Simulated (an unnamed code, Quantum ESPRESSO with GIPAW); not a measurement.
# BeF2: NMR parameters from first principles

What would the 19F NMR spectrum of BeF2 look like, and which site gives which line?

Main program and level: Quantum ESPRESSO with GIPAW 8.0dev (patched build); DFT, PBEsol, plane-wave PAW (pslibrary 1.0.0 recipes), scalar-relativistic, GIPAW; a patched development version of the program.

## (1) The starting structure

The structure is hexagonal, space group P6_222 (No. 180). Conventional cell: a = 4.900 Å, b = 4.900 Å, c = 5.380 Å, α = 90.00°, β = 90.00°, γ = 120.00°. F has 2 Be at 1.56 Å nearest. Nearest to Be lie 4 F at 1.56 Å. Farther neighbours and most contacts between anions are not listed.

The cell is an entry of the Crystallography Open Database; it need not be the form that is stable at ambient conditions.

This structure had its atoms relaxed beforehand (DFT, PBEsol, plane-wave PAW, default files (PAW set soft_2), scalar-relativistic, the unnamed code), starting from the database entry, since shieldings follow bond lengths closely.

## (2) Ground state

The shielding is a linear response of the occupied states, which this run provides. It is converged far beyond what an energy needs, since the response uses the wavefunctions themselves. No empty states are asked for: the response is solved without them. The mesh has a spacing of 0.50 Å⁻¹ at most. The PAW files were made with ld1.x from the pslibrary 1.0.0 recipes, with GIPAW reconstruction switched on (the recipe of F slightly mended, as the packaged one fails to give a sound file).

Contents of scf.in:

```
&control
  calculation = 'scf'
  prefix = 'x'
  outdir = './tmp/'
  pseudo_dir = './'
/
&system
  ibrav = 0
  nat = 9
  ntyp = 2
  ecutwfc = 55
  ecutrho = 330
  nbnd = 24
/
&electrons
  conv_thr = 1.0d-10
  mixing_beta = 0.7
  electron_maxstep = 100
/
ATOMIC_SPECIES
  F 18.998 F.pbesol-n-kjpaw_psl.1.0.0-gipaw.UPF
  Be 9.012 Be.pbesol-n-kjpaw_psl.1.0.0-gipaw.UPF
CELL_PARAMETERS angstrom
  4.90000000 0.00000000 0.00000000
  -2.45000000 4.24352448 0.00000000
  0.00000000 0.00000000 5.38000000
ATOMIC_POSITIONS crystal
  F 0.42049954 0.21024977 0.16666667
  F 0.21024977 0.78975023 0.83333333
  F 0.78975023 0.57950046 0.50000000
  F 0.57950046 0.78975023 0.16666667
  F 0.78975023 0.21024977 0.83333333
  F 0.21024977 0.42049954 0.50000000
  Be -0.00000000 0.50000000 0.66666667
  Be 0.50000000 0.50000000 0.33333333
  Be 0.50000000 0.00000000 0.00000000
K_POINTS automatic
  3 3 3 0 0 0
```

Run with:

```console
mpirun -np 4 pw.x -nk 4 -in scf.in > scf.out
```

Log:

```text
using ibrav=0 with symmetry is DISCOURAGED, use correct ibrav instead

     bravais-lattice index     =            0
     lattice parameter (alat)  =       9.2597  a.u.
     unit-cell volume          =     754.9213 (a.u.)^3
     number of atoms/cell      =            9
     number of atomic types    =            2
     number of electrons       =        48.00
     number of Kohn-Sham states=           24
     kinetic-energy cutoff     =      55.0000  Ry
     charge density cutoff     =     330.0000  Ry
     scf convergence threshold =      1.0E-10
     mixing beta               =       0.7000
     number of iterations used =            8  plain     mixing
     Exchange-correlation= SLA-PW-PSX-PSC
                           (   1   4  10   8   0   0   0)
[...]
F                 7.00    18.99800     F ( 1.00)
     Be                2.00     9.01200     Be( 1.00)

     12 Sym. Ops. (no inversion) found ( 8 have fractional translation)
[...]
number of k points=     6
[...]
Dense  grid:    76319 G-vectors     FFT dimensions: (  54,  54,  60)

     Smooth grid:    41581 G-vectors     FFT dimensions: (  45,  45,  54)

     Check: negative core charge=   -0.000002

     Initial potential from superposition of free atoms

     starting charge      47.9995, renormalised to      48.0000
     Starting wfcs are   36 randomized atomic wfcs

     Self-consistent Calculation

     iteration #  1     ecut=    55.00 Ry     beta= 0.70
     Davidson diagonalization with overlap
     ethr =  1.00E-02,  avg # of iterations =  2.0

     total energy              =    -373.26138985 Ry
     estimated scf accuracy    <       0.80710347 Ry

     iteration #  2     ecut=    55.00 Ry     beta= 0.70
     Davidson diagonalization with overlap
     ethr =  1.68E-03,  avg # of iterations =  5.0

     total energy              =    -373.60333799 Ry
     estimated scf accuracy    <       0.51993858 Ry

     iteration #  3     ecut=    55.00 Ry     beta= 0.70
     Davidson diagonalization with overlap
     ethr =  1.08E-03,  avg # of iterations =  2.0

     total energy              =    -373.67292717 Ry
     estimated scf accuracy    <       0.02336635 Ry

[...]
total energy              =    -373.69978858 Ry
[...]
iteration # 13     ecut=    55.00 Ry     beta= 0.70
     Davidson diagonalization with overlap
     ethr =  2.33E-11,  avg # of iterations =  2.0

     total energy              =    -373.69978858 Ry
     estimated scf accuracy    <          3.7E-10 Ry

     iteration # 14     ecut=    55.00 Ry     beta= 0.70
     Davidson diagonalization with overlap
     ethr =  7.62E-13,  avg # of iterations =  6.2

     End of self-consistent calculation
     [one-electron energies left out]

!    total energy              =    -373.69978858 Ry
     total all-electron energy =     -1284.473175 Ry
     estimated scf accuracy    <          4.7E-12 Ry

     The total energy is the sum of the following terms:
     one-electron contribution =    -196.59017379 Ry
     hartree contribution      =     123.27216894 Ry
     xc contribution           =     -61.87930301 Ry
     ewald contribution        =    -162.16745060 Ry
     one-center paw contrib.   =     -76.33503012 Ry

     convergence has been achieved in  14 iterations
[...]
JOB DONE.
```

Run time: 12 s. Hardware: 4 MPI ranks of Arm Neoverse V2, shared host; peak memory 0.43 GiB.

It converged in 14 cycles to an estimated accuracy of 5e-12 Ry, on 6 irreducible k-points.

## (3) Magnetic response

The job finds the current that a weak uniform field induces (applied as a long wave, q_gipaw) and the field that this current makes at each nucleus. On atoms with p or d valence electrons much of the paramagnetic part arises close to the nucleus, where the PAW partial waves rebuild the true states. pawproj makes the reconstruction use the PAW data sets' own projectors.

Contents of nmr.in:

```
&inputgipaw
  job = 'nmr'
  prefix = 'x'
  tmp_dir = './tmp/'
  restart_mode = 'from_scratch'
  verbosity = 'low'
  q_gipaw = 0.01
  spline_ps = .true.
  conv_threshold = 1.0d-14
  use_nmr_macroscopic_shape = .false.
  pawproj(1) = .true.
  pawproj(2) = .true.
/
```

Run with:

```console
mpirun -np 4 gipaw.x -in nmr.in > nmr.out
```

Log:

```text
[banner, memory and clock lines left out]
[a note of our patched build left out]

     Parallelizing q-star over 1 images

     IMPORTANT: XC functional enforced from input :
     Exchange-correlation= PBESOL
                           (   1   4  10   8   0   0   0)
     Any further DFT definition will be discarded
     Please, verify this is what you really want

     Check: negative core charge=   -0.000002
[...]
WARNING: some symmetry operations do not permute x, y and z, so the susceptibility and the shape term are
     wrong: all shieldings move alike (in wurtzite BN nosym gave 13 and 6 ppm more at 3 and 6 points an axis).
     Run pw.x with nosym, and raise the mesh until the susceptibility stays

     alpha_pv=     41.8235 eV

     spline_ps is .false., expect some extrapolation errors

     q-space interpolation up to    66.00 Rydberg

     GIPAW job: nmr
     NMR macroscopic correction: no
[...]
Computing the magnetic susceptibility     isolve=0    ethr=  0.1000E-13
     Starting from scratch
     k-point #    1 of     6      pool #  1    cpu time:       0.4
[...]
End of magnetic susceptibility calculation

     f-sum rule (1st term):
           -39.9015          0.0000          0.0000
             0.0000        -39.9015         -0.0000
             0.0000          0.0000        -39.9022

     f-sum rule (2nd term):
            -2.2001          0.0000          0.0000
             0.0000         -2.2001          0.0000
             0.0000          0.0000         -2.1988

     f-sum rule (should be   -42.0854):
           -42.1016          0.0000          0.0000
             0.0000        -42.1016         -0.0000
             0.0000          0.0000        -42.1010

[... susceptibilities left out ...]
     Contributions to the NMR chemical shifts: -------------------------------

     Macroscopic shape contribution in ppm:                    0.00
             0.0000          0.0000          0.0000
             0.0000          0.0000          0.0000
             0.0000          0.0000          0.0000

     Core contribution in ppm:

     Atom  1  F   pos: (  0.315375  0.182082  0.182993)  core sigma:         305.83
     Atom  2  F   pos: ( -0.184625  0.683944  0.914966)  core sigma:         305.83
     Atom  3  F   pos: (  0.500000  0.501862  0.548980)  core sigma:         305.83
     Atom  4  F   pos: (  0.184625  0.683944  0.182993)  core sigma:         305.83
     Atom  5  F   pos: (  0.684625  0.182082  0.914966)  core sigma:         305.83
     Atom  6  F   pos: (  0.000000  0.364163  0.548980)  core sigma:         305.83
     Atom  7  Be  pos: ( -0.250000  0.433013  0.731973)  core sigma:         129.56
     Atom  8  Be  pos: (  0.250000  0.433013  0.365986)  core sigma:         129.56
     Atom  9  Be  pos: (  0.500000  0.000000  0.000000)  core sigma:         129.56

     Bare contribution in ppm:

     Atom  1  F   pos: (  0.315375  0.182082  0.182993)  bare sigma:         103.22
[...]
Atom  2  F   pos: ( -0.184625  0.683944  0.914966)  bare sigma:         103.22
[...]
Atom  3  F   pos: (  0.500000  0.501862  0.548980)  bare sigma:         103.22
[...]
Atom  4  F   pos: (  0.184625  0.683944  0.182993)  bare sigma:         103.22
[...]
Atom  5  F   pos: (  0.684625  0.182082  0.914966)  bare sigma:         103.22
[...]
Atom  6  F   pos: (  0.000000  0.364163  0.548980)  bare sigma:         103.22
[...]
Atom  7  Be  pos: ( -0.250000  0.433013  0.731973)  bare sigma:         -19.24
[...]
Atom  8  Be  pos: (  0.250000  0.433013  0.365986)  bare sigma:         -19.24
[...]
Atom  9  Be  pos: (  0.500000  0.000000  0.000000)  bare sigma:         -19.24
[...]
Diamagnetic contribution in ppm:

     Atom  1  F   pos: (  0.315375  0.182082  0.182993)  dia sigma:          43.85
[...]
Atom  2  F   pos: ( -0.184625  0.683944  0.914966)  dia sigma:          43.85
[...]
Atom  3  F   pos: (  0.500000  0.501862  0.548980)  dia sigma:          43.85
[...]
Atom  4  F   pos: (  0.184625  0.683944  0.182993)  dia sigma:          43.85
[...]
Atom  5  F   pos: (  0.684625  0.182082  0.914966)  dia sigma:          43.85
[...]
Atom  6  F   pos: (  0.000000  0.364163  0.548980)  dia sigma:          43.85
[...]
Atom  7  Be  pos: ( -0.250000  0.433013  0.731973)  dia sigma:           0.82
[...]
Atom  8  Be  pos: (  0.250000  0.433013  0.365986)  dia sigma:           0.82
[...]
Atom  9  Be  pos: (  0.500000  0.000000  0.000000)  dia sigma:           0.82
[...]
Paramagnetic contribution in ppm:

     Atom  1  F   pos: (  0.315375  0.182082  0.182993)  para sigma:         195.22
[...]
Atom  2  F   pos: ( -0.184625  0.683944  0.914966)  para sigma:         195.22
[...]
Atom  3  F   pos: (  0.500000  0.501862  0.548980)  para sigma:         195.22
[...]
Atom  4  F   pos: (  0.184625  0.683944  0.182993)  para sigma:         195.22
[...]
Atom  5  F   pos: (  0.684625  0.182082  0.914966)  para sigma:         195.22
[...]
Atom  6  F   pos: (  0.000000  0.364163  0.548980)  para sigma:         195.22
[...]
Atom  7  Be  pos: ( -0.250000  0.433013  0.731973)  para sigma:          -7.90
[...]
Atom  8  Be  pos: (  0.250000  0.433013  0.365986)  para sigma:          -7.90
[...]
Atom  9  Be  pos: (  0.500000  0.000000  0.000000)  para sigma:          -7.90
[...]
Paramagnetic US occ-occ contribution in ppm:

     Atom  1  F   pos: (  0.315375  0.182082  0.182993)  para_oo sigma:          -1.78
[...]
Atom  2  F   pos: ( -0.184625  0.683944  0.914966)  para_oo sigma:          -1.78
[...]
Atom  3  F   pos: (  0.500000  0.501862  0.548980)  para_oo sigma:          -1.78
[...]
Atom  4  F   pos: (  0.184625  0.683944  0.182993)  para_oo sigma:          -1.78
[...]
Atom  5  F   pos: (  0.684625  0.182082  0.914966)  para_oo sigma:          -1.78
[...]
Atom  6  F   pos: (  0.000000  0.364163  0.548980)  para_oo sigma:          -1.78
[...]
Atom  7  Be  pos: ( -0.250000  0.433013  0.731973)  para_oo sigma:          -0.11
[...]
Atom  8  Be  pos: (  0.250000  0.433013  0.365986)  para_oo sigma:          -0.11
[...]
Atom  9  Be  pos: (  0.500000  0.000000  0.000000)  para_oo sigma:          -0.11
[...]
Paramagnetic US L_R Q_R contribution in ppm:

     Atom  1  F   pos: (  0.315375  0.182082  0.182993)  para_lq sigma:        -290.85
[...]
Atom  2  F   pos: ( -0.184625  0.683944  0.914966)  para_lq sigma:        -290.85
[...]
Atom  3  F   pos: (  0.500000  0.501862  0.548980)  para_lq sigma:        -290.85
[...]
Atom  4  F   pos: (  0.184625  0.683944  0.182993)  para_lq sigma:        -290.85
[...]
Atom  5  F   pos: (  0.684625  0.182082  0.914966)  para_lq sigma:        -290.85
[...]
Atom  6  F   pos: (  0.000000  0.364163  0.548980)  para_lq sigma:        -290.85
[...]
Atom  7  Be  pos: ( -0.250000  0.433013  0.731973)  para_lq sigma:          -3.30
[...]
Atom  8  Be  pos: (  0.250000  0.433013  0.365986)  para_lq sigma:          -3.30
[...]
Atom  9  Be  pos: (  0.500000  0.000000  0.000000)  para_lq sigma:          -3.30
[...]
Total NMR chemical shifts in ppm: ---------------------------------------
     (adopting the Simpson convention for anisotropy and asymmetry)-----------

     Atom  1  F   pos: (  0.315375  0.182082  0.182993)  Total sigma:         355.48
           347.2849        -14.3649        -13.2784
           -14.3649        363.8721         22.9989
           -13.3796         23.1741        355.2789

     F       1    anisotropy:     54.31    eta:    0.0893
[...]
Atom  2  F   pos: ( -0.184625  0.683944  0.914966)  Total sigma:         355.48
[... its tensor is left out ...]
     Atom  3  F   pos: (  0.500000  0.501862  0.548980)  Total sigma:         355.48
[... its tensor is left out ...]
     Atom  4  F   pos: (  0.184625  0.683944  0.182993)  Total sigma:         355.48
[... its tensor is left out ...]
     Atom  5  F   pos: (  0.684625  0.182082  0.914966)  Total sigma:         355.48
[... its tensor is left out ...]
     Atom  6  F   pos: (  0.000000  0.364163  0.548980)  Total sigma:         355.48
[... its tensor is left out ...]
     Atom  7  Be  pos: ( -0.250000  0.433013  0.731973)  Total sigma:          99.83
           100.0780          0.6429          0.0000
             0.6429         99.3357         -0.0000
             0.0000         -0.0000        100.0778

     Be      7    anisotropy:     -1.30    eta:    0.4288
[...]
Atom  8  Be  pos: (  0.250000  0.433013  0.365986)  Total sigma:          99.83
[... its tensor is left out ...]
     Atom  9  Be  pos: (  0.500000  0.000000  0.000000)  Total sigma:          99.83
[... its tensor is left out ...]
```

Elapsed: 1.8 min, on 4 MPI ranks; peak memory 0.33 GiB.

The f-sum rule is met to 0.016 of 42.1 (0.04 %). Converged shieldings require that this miss be small, but a small miss does not prove them. gipaw.x warns that with these symmetry operations the susceptibility and the shape term are unreliable; the other terms are not touched.

From the symmetric part of each tensor, with principal values σ11 ≤ σ22 ≤ σ33: σ_iso is their mean, the span is σ33 − σ11 and the skew 3(σ_iso − σ22)/span. (gipaw.x prints an anisotropy in another convention.)

```csv
site,atom no.,atoms in cell,σ_iso (ppm),span (ppm),skew
F,1,6,355.5,55.9,0.88
Be,7,3,99.83,1.48,-0.50
```

The macroscopic shape term is switched off. For a spherical sample the valence susceptibility of this run would add about 6 ppm to every site, a rough estimate, since the susceptibility converges slowly and lacks part of the PAW terms, above all in hexagonal and trigonal cells. Differences within the crystal don't depend on it, but shieldings of different compounds can't be compared to better than a few ppm without it.

In this run the largest span is that of F (site symmetry 2), with principal values 335.8, 339.0 and 391.7 ppm.

(Continued in part 2 of 2.)

[Banner, clock, file and message-heading lines were taken out of the pw.x and gipaw.x logs.]

[Logs are printed without paths, hosts, clocks, repeated set-up lines and the standing remarks that a program may print on its own settings, such as how far it seeks lower states.]

[Hosts, paths, dates, database ids (printed as entryN), source tags and the programs' standing remarks are cut or masked in the printed files.]

[Where no reference line passes its bar on scatter, no shift is given, so a measured shift of this compound may stand uncompared.]
